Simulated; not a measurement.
# Ewald energy and pressure of the pseudo-ions in fcc gold, from the ion-sphere model

## Problem

A plane-wave code splits the energy of a crystal into terms, and one of them, the Ewald term, is often thousands of electronvolts an atom. An estimate by hand shows whether such an entry is sound, since a wrong valence charge or cell volume would show up at once.

The case here is face-centred cubic gold, with one atom in the primitive cell. The code drops the G = 0 parts of the ion-ion, ion-electron and electron-electron energies. For the ions this amounts to point charges +Ze in a uniform background of opposite charge. The atomic volume is a computed one, from a relaxation with the r2SCAN functional whose starting structure came from the Crystallography Open Database.

| quantity | symbol | value | unit | origin |
| --- | --- | --- | --- | --- |
| volume an atom | V_a | 17.534 | Å³ | computed [1] |
| valence charge of the Au pseudo-ion | Z | 19 | e | property of the data set used in the run |

[1] Computed: unnamed code, plane-wave PAW DFT, r2SCAN; relaxation of a reference phase for chemical potentials.

Constants: e^2/4πε_0 = 14.4 eV Å; 160.22 GPa per eV/Å³.

The runs behind the computed values (settings):

| task | program | k mesh | cutoff | occupations | volume an atom (Å³) |
| --- | --- | --- | --- | --- | --- |
| relaxation | unnamed code | 16×16×16 | 500 eV | fermi-dirac 0.05 eV | 17.534 |

1. Replace the cell of each atom by a neutral sphere of the same volume, and find the electrostatic energy an atom.
2. Find the pressure that this term exerts.
3. Compare the energy with the Ewald sum of the run. Could the sign of the difference have been foreseen?
4. A gold crystal at rest is under no such pressure. What, then, does the number mean?

## Solution

### A point ion in its neutral sphere

The sphere has the atomic volume:

r_s = (3V_a/4π)^(1/3) = (3 × 17.534 Å³/(4 × π))^(1/3) = 1.6116 Å

The mean of 1/r over a uniform sphere, taken from its centre, is 3/(2r_s). The ion is therefore attracted to its background with the energy

E₁ = −(3/2) Z²e²/(4πε₀r_s)

E₁ = −1.5 × 19² × 14.4 eV Å/1.6116 Å = −4838.4 eV

The background also repels itself. Building it up shell by shell, each new shell being brought to the charge already inside it, gives the factor 3/5:

E₂ = +(3/5) Z²e²/(4πε₀r_s)

E₂ = 0.6 × 19² × 14.4 eV Å/1.6116 Å = 1935.4 eV

Neutral spheres that don't overlap exert no force on each other. Spheres of the full atomic volume do overlap a little in the crystal and leave gaps elsewhere; neglecting this is the one approximation of the model. The energy an atom is then

E = E₁ + E₂ = −(9/10) Z²e²/(4πε₀r_s)

E = −4838.4 eV + 1935.4 eV = −2903.0 eV

### The pressure of a Coulomb energy

Every distance scales as V^(1/3), so E ∝ V^(−1/3), and

P = −dE/dV = E/(3V_a)

P = −2903.0 eV/(3 × 17.534 Å³) × 160.22 GPa/(eV/Å³) = −8842 GPa

The negative sign means that this term pulls the crystal together.

### Why the sphere lies below the lattice

| quantity | this estimate | held against | unit | estimate less reference |
| --- | --- | --- | --- | --- |
| electrostatic energy an atom, against the Ewald sum of the run | −2903.0 | −2889.6 (a) | eV | −13 (−0.5 %) |

(a) Full calculation, as in [1].

The estimate is 13.4 eV too low. The Ewald sum depends only on the valence charge and the positions of the ions, so the functional, the cutoff and the k mesh enter it only through the volume, which both values share. The rounding of e²/4πε₀ accounts for less than 0.1 eV. What remains is the replacement of the true cell by a sphere.

The sign can be shown without a lattice sum. Energies in this argument are in units of Z²e²/(4πε₀r_s), for each ion.

- Spread each ion evenly over a ball of radius r_s and leave the background uniform. The field energy of the whole cannot be negative. It includes the self-energy 3/5 of each ball, which a sum over point ions does not count; without it, the energy is at least −3/5.
- Now shrink the balls back to points. The attraction of an ion to the background within its own ball grows from 6/5 to 3/2, which lowers the energy by 3/10. Its attraction to the background farther out is unchanged.
- The repulsion between ions stays the same where the balls did not overlap and rises where they did.

The energy of the point ions is therefore at least −3/5 − 3/10 = −9/10, which is the ion-sphere value. This is the Lieb–Narnhofer bound. The lattice lies above it by the field energy of the gaps and overlaps and by the extra repulsion of overlapping balls. Both are small in the face-centred structure, whose cell is nearly spherical.

### What the number says about gold

Taken alone, the term is not a property of gold. It goes as Z², and Z is a choice made with the pseudo-ion: 19 electrons fit the 5s, 5p, 5d and 6s shells. A data set that kept only the eleven 5d and 6s electrons would give about a third of the energy and of the pressure, for the same metal at the same volume.

Nor does the pressure act alone. Suppose that the electrons formed compact spherical clouds around their ions, and that these clouds kept their size when the crystal was compressed. The atoms would then be neutral and would not interact, so the sum of all electrostatic terms, with G = 0 treated consistently, would not depend on the volume. The Ewald pressure would be cancelled exactly by the Hartree and ion-electron terms. Most of the valence electrons counted here do sit close to the ion, so the cancellation in gold is large. The kinetic and exchange-correlation energies balance the rest when the crystal is at equilibrium.

The volume matters more for the absolute value than the shape of the cell does. Semilocal functionals can miss the volume of a heavy metal by a few per cent. An error of 3 % would shift the energy by about 1 % and the pressure by about 4 %, with too large a volume making both too weak. The comparison above cannot reveal such an error.

The model is good enough to check the entry in an output file, but it cannot rank crystal structures. It gives the same energy for every structure of equal atomic volume, and its miss of 13.4 eV is far larger than the differences between structures of a metal, which are typically tenths of an electronvolt an atom or less.

### The next calculation

The next step is the exact lattice sum for the face-centred positions. It raises the energy, and because it also scales as V^(−1/3), it makes the pressure less negative by the same half a per cent, or some 40 GPa. A pressure that belongs to the metal needs the remaining energy terms as well, from a self-consistent calculation. The relaxation that gave the volume includes them, and it ends at a total pressure of practically zero. At that volume the other terms together therefore exert a positive pressure that cancels the Ewald pressure.

Measured cost: 32 s on 1 thread of Arm Neoverse V2, shared host (cell relaxation, r2SCAN, Au, 1 atom, k-mesh 16×16×16, cutoff 500 eV).
